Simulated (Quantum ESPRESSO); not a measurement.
# Grüneisen parameters and expansion of ZrB2 (P6/mmm), part 2 of 7

Which modes of ZrB2 drive its thermal expansion?

Quantum ESPRESSO 7.5; DFT PBEsol, scalar-relativistic, plane waves, GBRV ultrasoft pseudopotentials.

So far. Step 2 (A first coarse run): The start is under -3.8 GPa at this level and looks like a metal on this mesh.

### Step 3. Finding the static equilibrium

The vibrations must be taken about the equilibrium of this functional, not about the starting cell, so the structure is relaxed.

Contents of relax.in:

```
&control
   calculation = 'vc-relax'
   prefix = 'x'
   outdir = './tmp'
   pseudo_dir = './pseudo'
   tprnfor = .true.
   tstress = .true.
   forc_conv_thr = 2.0d-05
   etot_conv_thr = 1.0d-07
   nstep = 40
/
&system
   ibrav = 0
   nat = 3
   ntyp = 2
   ecutwfc = 40.0
   ecutrho = 240.0
   occupations = 'smearing'
   smearing = 'mv'
   degauss = 0.02
/
&electrons
   conv_thr = 1.0d-11
   mixing_beta = 0.7
   electron_maxstep = 100
/
&ions
/
&cell
   press_conv_thr = 0.1
/
ATOMIC_SPECIES
 Zr     91.2240  Zr.upf
 B      10.8100  B.upf
CELL_PARAMETERS angstrom
     3.170000000    0.000000000    0.000000000
    -1.585000000    2.745300530    0.000000000
     0.000000000    0.000000000    3.533000000
ATOMIC_POSITIONS crystal
 Zr     0.000000000   0.000000000   0.000000000
 B      0.333333333   0.666666667   0.500000000
 B      0.666666667   0.333333333   0.500000000
K_POINTS automatic
 15 15 10 0 0 0
```

The run is started by

```console
> OMP_NUM_THREADS=1 mpirun -n 8 pw.x -nk 8 -in relax.in > relax.out
```

Output:

```text
[banner, memory and clock lines left out]
Program PWSCF v.7.5

     Message from routine setup:
     using ibrav=0 with symmetry is DISCOURAGED, use correct ibrav instead

     G-vector sticks info

     bravais-lattice index     =            0
     lattice parameter (alat)  =       5.9904  a.u.
     unit-cell volume          =     207.4863 (a.u.)^3
     number of atoms/cell      =            3
     number of atomic types    =            2
     number of electrons       =        18.00
     number of Kohn-Sham states=           13
     kinetic-energy cutoff     =      40.0000  Ry
     charge density cutoff     =     240.0000  Ry
     scf convergence threshold =      1.0E-11
     mixing beta               =       0.7000
     number of iterations used =            8  plain     mixing
     energy convergence thresh.=      1.0E-07
     force convergence thresh. =      2.0E-05
     press convergence thresh. =      1.0E-01
     Exchange-correlation= SLA  PW   PSX  PSC
                           (   1   4  10   8   0   0   0)
     nstep                     =           40

     celldm(1)=   5.990432  celldm(2)=   0.000000  celldm(3)=   0.000000
     celldm(4)=   0.000000  celldm(5)=   0.000000  celldm(6)=   0.000000

     crystal axes: (cart. coord. in units of alat)
               a(1) = (   1.000000   0.000000   0.000000 )
               a(2) = (  -0.500000   0.866025   0.000000 )
               a(3) = (   0.000000   0.000000   1.114511 )

     reciprocal axes: (cart. coord. in units 2 pi/alat)
               b(1) = (  1.000000  0.577350 -0.000000 )
               b(2) = (  0.000000  1.154701  0.000000 )
               b(3) = (  0.000000 -0.000000  0.897254 )

     PseudoPot. # 1 for Zr read from file:
     ./pseudo/Zr.upf
     Pseudo is Ultrasoft + core correction, Zval = 12.0
     Using radial grid of  887 points,  6 beta functions with:
                l(1) =   0
                l(2) =   0
                l(3) =   1
                l(4) =   1
                l(5) =   2
                l(6) =   2
     Q(r) pseudized with  6 coefficients,  rinner =    1.200   1.200   1.200
                                                       1.200   1.200

     PseudoPot. # 2 for B  read from file:
     ./pseudo/B.upf
     Pseudo is Ultrasoft + core correction, Zval =  3.0
     Using radial grid of  781 points,  4 beta functions with:
                l(1) =   0
                l(2) =   0
                l(3) =   1
                l(4) =   1
     Q(r) pseudized with  8 coefficients,  rinner =    1.100   1.100   1.100

     atomic species   valence    mass     pseudopotential
     Zr               12.00    91.22400     Zr( 1.00)
     B                 3.00    10.81000     B ( 1.00)

     24 Sym. Ops., with inversion, found

   Cartesian axes

     site n.     atom                  positions (alat units)
         1        Zr     tau(   1) = (   0.0000000   0.0000000   0.0000000  )
         2        B      tau(   2) = (  -0.0000000   0.5773503   0.5572555  )
         3        B      tau(   3) = (   0.5000000   0.2886751   0.5572555  )

     number of k points=   162  Marzari-Vanderbilt smearing, width (Ry)=  0.0200

     Number of k-points >= 100: set verbosity='high' to print them.

     Dense  grid:    13083 G-vectors     FFT dimensions: (  30,  30,  36)

     Smooth grid:     7071 G-vectors     FFT dimensions: (  25,  25,  27)

     Check: negative core charge=   -0.000003

     Initial potential from superposition of free atoms

     starting charge      17.9975, renormalised to      18.0000

     negative rho (up, down):  5.732E-02 0.000E+00
     Starting wfcs are   21 randomized atomic wfcs

     per-process dynamical memory:    21.4 Mb

     Self-consistent Calculation

     iteration #  1     ecut=    40.00 Ry     beta= 0.70
     Davidson diagonalization with overlap
     ethr =  1.00E-02,  avg # of iterations =  2.0

     negative rho (up, down):  5.899E-02 0.000E+00

     total energy              =    -111.96968222 Ry
     estimated scf accuracy    <       0.25049756 Ry

     iteration #  2     ecut=    40.00 Ry     beta= 0.70
     Davidson diagonalization with overlap
     ethr =  1.39E-03,  avg # of iterations =  2.9

     negative rho (up, down):  5.940E-02 0.000E+00

     total energy              =    -112.02869394 Ry
     estimated scf accuracy    <       0.25079999 Ry

     iteration #  3     ecut=    40.00 Ry     beta= 0.70
     Davidson diagonalization with overlap
     ethr =  1.39E-03,  avg # of iterations =  2.0

     negative rho (up, down):  5.963E-02 0.000E+00

     total energy              =    -112.08369784 Ry
     estimated scf accuracy    <       0.00067593 Ry

     iteration #  4     ecut=    40.00 Ry     beta= 0.70
     Davidson diagonalization with overlap
     ethr =  3.76E-06,  avg # of iterations =  5.7

     negative rho (up, down):  5.977E-02 0.000E+00

     total energy              =    -112.08415470 Ry
     estimated scf accuracy    <       0.00030115 Ry

     iteration #  5     ecut=    40.00 Ry     beta= 0.70
     Davidson diagonalization with overlap
     ethr =  1.67E-06,  avg # of iterations =  2.1

     negative rho (up, down):  5.981E-02 0.000E+00

     total energy              =    -112.08422694 Ry
     estimated scf accuracy    <       0.00000237 Ry

     iteration #  6     ecut=    40.00 Ry     beta= 0.70
     Davidson diagonalization with overlap
     ethr =  1.32E-08,  avg # of iterations =  3.4

     negative rho (up, down):  5.982E-02 0.000E+00

     total energy              =    -112.08422751 Ry
     estimated scf accuracy    <       0.00000092 Ry

     iteration #  7     ecut=    40.00 Ry     beta= 0.70
     Davidson diagonalization with overlap
     ethr =  5.08E-09,  avg # of iterations =  2.0

     negative rho (up, down):  5.982E-02 0.000E+00

     total energy              =    -112.08422764 Ry
     estimated scf accuracy    <       0.00000002 Ry

     iteration #  8     ecut=    40.00 Ry     beta= 0.70
     Davidson diagonalization with overlap
     ethr =  1.29E-10,  avg # of iterations =  3.3

     negative rho (up, down):  5.982E-02 0.000E+00

     total energy              =    -112.08422765 Ry
     estimated scf accuracy    <          4.8E-09 Ry

     iteration #  9     ecut=    40.00 Ry     beta= 0.70
     Davidson diagonalization with overlap
     ethr =  2.65E-11,  avg # of iterations =  2.0

     negative rho (up, down):  5.983E-02 0.000E+00

     total energy              =    -112.08422765 Ry
     estimated scf accuracy    <          2.3E-10 Ry

     iteration # 10     ecut=    40.00 Ry     beta= 0.70
     Davidson diagonalization with overlap
[...]
ATOMIC_POSITIONS (crystal)
Zr              -0.0000000000       -0.0000000000        0.0000000000
B                0.3333333330        0.6666666670        0.5000000000
B                0.6666666670        0.3333333330        0.5000000000
End final coordinates

     Writing config-only to output data dir ./tmp/x.save/ :
     XML data file

     Final scf calculation at the relaxed structure.
     The G-vectors are recalculated for the final unit cell
     Results may differ from those at the preceding step.

     G-vector sticks info

     bravais-lattice index     =            0
     lattice parameter (alat)  =       5.9904  a.u.
     unit-cell volume          =     203.9766 (a.u.)^3
     number of atoms/cell      =            3
     number of atomic types    =            2
     number of electrons       =        18.00
     number of Kohn-Sham states=           13
     kinetic-energy cutoff     =      40.0000  Ry
     charge density cutoff     =     240.0000  Ry
     scf convergence threshold =      1.0E-13
     mixing beta               =       0.7000
     number of iterations used =            8  plain     mixing
     press convergence thresh. =      1.0E-01
     Exchange-correlation= SLA  PW   PSX  PSC
                           (   1   4  10   8   0   0   0)

     celldm(1)=   5.990432  celldm(2)=   0.000000  celldm(3)=   0.000000
     celldm(4)=   0.000000  celldm(5)=   0.000000  celldm(6)=   0.000000

     crystal axes: (cart. coord. in units of alat)
               a(1) = (   0.995456  -0.000000  -0.000000 )
               a(2) = (  -0.497728   0.862090  -0.000000 )
               a(3) = (   0.000000   0.000000   1.105685 )

     reciprocal axes: (cart. coord. in units 2 pi/alat)
               b(1) = (  1.004565  0.579986 -0.000000 )
               b(2) = (  0.000000  1.159972 -0.000000 )
               b(3) = (  0.000000  0.000000  0.904417 )

     PseudoPot. # 1 for Zr read from file:
     ./pseudo/Zr.upf
     Pseudo is Ultrasoft + core correction, Zval = 12.0
     Using radial grid of  887 points,  6 beta functions with:
                l(1) =   0
                l(2) =   0
                l(3) =   1
                l(4) =   1
                l(5) =   2
                l(6) =   2
     Q(r) pseudized with  6 coefficients,  rinner =    1.200   1.200   1.200
                                                       1.200   1.200

     PseudoPot. # 2 for B  read from file:
     ./pseudo/B.upf
     Pseudo is Ultrasoft + core correction, Zval =  3.0
     Using radial grid of  781 points,  4 beta functions with:
                l(1) =   0
                l(2) =   0
                l(3) =   1
                l(4) =   1
     Q(r) pseudized with  8 coefficients,  rinner =    1.100   1.100   1.100

     atomic species   valence    mass     pseudopotential
     Zr               12.00    91.22400     Zr( 1.00)
     B                 3.00    10.81000     B ( 1.00)

     24 Sym. Ops., with inversion, found

   Cartesian axes

     site n.     atom                  positions (alat units)
         1        Zr     tau(   1) = (  -0.0000000  -0.0000000   0.0000000  )
         2        B      tau(   2) = (  -0.0000000   0.5747266   0.5528425  )
         3        B      tau(   3) = (   0.4977278   0.2873633   0.5528425  )

     number of k points=   162  Marzari-Vanderbilt smearing, width (Ry)=  0.0200

     Number of k-points >= 100: set verbosity='high' to print them.

     Dense  grid:    12735 G-vectors     FFT dimensions: (  30,  30,  36)

     Smooth grid:     6903 G-vectors     FFT dimensions: (  25,  25,  27)

     Check: negative core charge=   -0.000003

     Initial potential from superposition of free atoms

     starting charge      17.9975, renormalised to      18.0000

[...]
Starting wfcs are   21 randomized atomic wfcs

     per-process dynamical memory:    28.2 Mb

     Self-consistent Calculation

[...]
c_bands:  3 eigenvalues not converged
     c_bands:  1 eigenvalues not converged
[...]
total energy              =    -112.08472734 Ry
[...]
iteration #  6     ecut=    40.00 Ry     beta= 0.70
     Davidson diagonalization with overlap
     ethr =  8.97E-09,  avg # of iterations =  3.8

[...]
total energy              =    -112.08472770 Ry
     estimated scf accuracy    <       0.00000095 Ry

     iteration #  7     ecut=    40.00 Ry     beta= 0.70
     Davidson diagonalization with overlap
     ethr =  5.29E-09,  avg # of iterations =  2.0

[...]
total energy              =    -112.08472783 Ry
     estimated scf accuracy    <       0.00000002 Ry

     iteration #  8     ecut=    40.00 Ry     beta= 0.70
     Davidson diagonalization with overlap
     ethr =  1.18E-10,  avg # of iterations =  3.3

     negative rho (up, down):  5.991E-02 0.000E+00

     total energy              =    -112.08472784 Ry
     estimated scf accuracy    <          4.7E-09 Ry

     iteration #  9     ecut=    40.00 Ry     beta= 0.70
     Davidson diagonalization with overlap
     ethr =  2.61E-11,  avg # of iterations =  2.0

     negative rho (up, down):  5.991E-02 0.000E+00

     total energy              =    -112.08472784 Ry
     estimated scf accuracy    <          2.0E-10 Ry

     iteration # 10     ecut=    40.00 Ry     beta= 0.70
     Davidson diagonalization with overlap
     ethr =  1.13E-12,  avg # of iterations =  2.9

     negative rho (up, down):  5.991E-02 0.000E+00

     total energy              =    -112.08472784 Ry
     estimated scf accuracy    <          5.2E-13 Ry

     iteration # 11     ecut=    40.00 Ry     beta= 0.70
     Davidson diagonalization with overlap
     ethr =  1.00E-13,  avg # of iterations =  2.1

     negative rho (up, down):  5.991E-02 0.000E+00

     total energy              =    -112.08472784 Ry
     estimated scf accuracy    <          9.3E-13 Ry

     iteration # 12     ecut=    40.00 Ry     beta= 0.70
     Davidson diagonalization with overlap
     ethr =  1.00E-13,  avg # of iterations =  1.0

     negative rho (up, down):  5.991E-02 0.000E+00

     total energy              =    -112.08472784 Ry
     estimated scf accuracy    <          1.5E-13 Ry

     iteration # 13     ecut=    40.00 Ry     beta= 0.70
     Davidson diagonalization with overlap
     ethr =  1.00E-13,  avg # of iterations =  1.0

     negative rho (up, down):  5.991E-02 0.000E+00

     End of self-consistent calculation

     Number of k-points >= 100: set verbosity='high' to print the bands.

     the Fermi energy is    16.0370 ev

!    total energy              =    -112.08472784 Ry
     estimated scf accuracy    <          3.1E-14 Ry
     smearing contrib. (-TS)   =       0.00009113 Ry
     internal energy E=F+TS    =    -112.08481897 Ry

     The total energy is F=E-TS. E is the sum of the following terms:
     one-electron contribution =      -3.27053709 Ry
     hartree contribution      =      12.13485207 Ry
     xc contribution           =     -23.80514916 Ry
     ewald contribution        =     -97.14398479 Ry

     convergence has been achieved in  13 iterations

     negative rho (up, down):  5.991E-02 0.000E+00

     Forces acting on atoms (cartesian axes, Ry/au):

     atom    1 type  1   force =     0.00000000    0.00000000   -0.00000000
     atom    2 type  2   force =     0.00000000    0.00000000    0.00000000
     atom    3 type  2   force =    -0.00000000   -0.00000000   -0.00000000

     Total force =     0.000000     Total SCF correction =     0.000000

     Computing stress (Cartesian axis) and pressure

     negative rho (up, down):  5.991E-02 0.000E+00
          total   stress  (Ry/bohr**3)                   (kbar)     P=       -0.04
  -0.00000027  -0.00000000   0.00000000           -0.04       -0.00        0.00
  -0.00000000  -0.00000027  -0.00000000           -0.00       -0.04       -0.00
  -0.00000000   0.00000000  -0.00000035           -0.00        0.00       -0.05

     XML data file, charge density, pseudopotentials, collected wavefunctions
```

Run time: 22 s. Hardware: 8 MPI ranks of Arm Neoverse V1, shared host; 2.9 min of CPU time.

Step by step:

```csv
step,energy less that of the first step (eV),largest force (eV/Å),volume (Å³)
1,0.0000,0.0000,30.75
2,-0.0064,0.0000,30.11
3,-0.0069,0.0000,30.23
4,-0.0069,0.0000,30.23
5,-0.0069,0.0000,30.23
6,-0.0069,0.0000,30.23
7,-0.0068,0.0000,30.23
```

```csv
"conventional cell, symmetrised",before,after,change
a (Å),3.170,3.156,-0.5 %
b (Å),3.170,3.156,-0.5 %
c (Å),3.533,3.505,-0.8 %
volume (Å³/atom),10.25,10.08,-1.7 %
```

The relaxed structure:

```
CELL_PARAMETERS angstrom
3.15559 0.00000 0.00000
-1.57780 2.73283 0.00000
0.00000 0.00000 3.50502
ATOMIC_POSITIONS crystal
Zr 0.00000 0.00000 0.00000
B 0.33333 0.66667 0.50000
B 0.66667 0.33333 0.50000
```

This step gave:

```
volume per atom : 10.08 Å³
pressure        : -0.004333 GPa
```

After the last step pw.x solved the final cell once more on a basis chosen for it, which moves the energy without moving the atoms.

[end of part 2 of 7]

[Logs are printed without paths, hosts, clocks, repeated set-up lines and the standing remarks that a program may print on its own settings, such as how far it seeks lower states.]

[Hosts, paths, dates, database ids (printed as entryN), source tags and the programs' standing remarks are cut or masked in the printed files.]

[A step with changed settings may run another functional than the one named; its input shows which.]

[Of the runs on displaced cells, only some may be shown.]
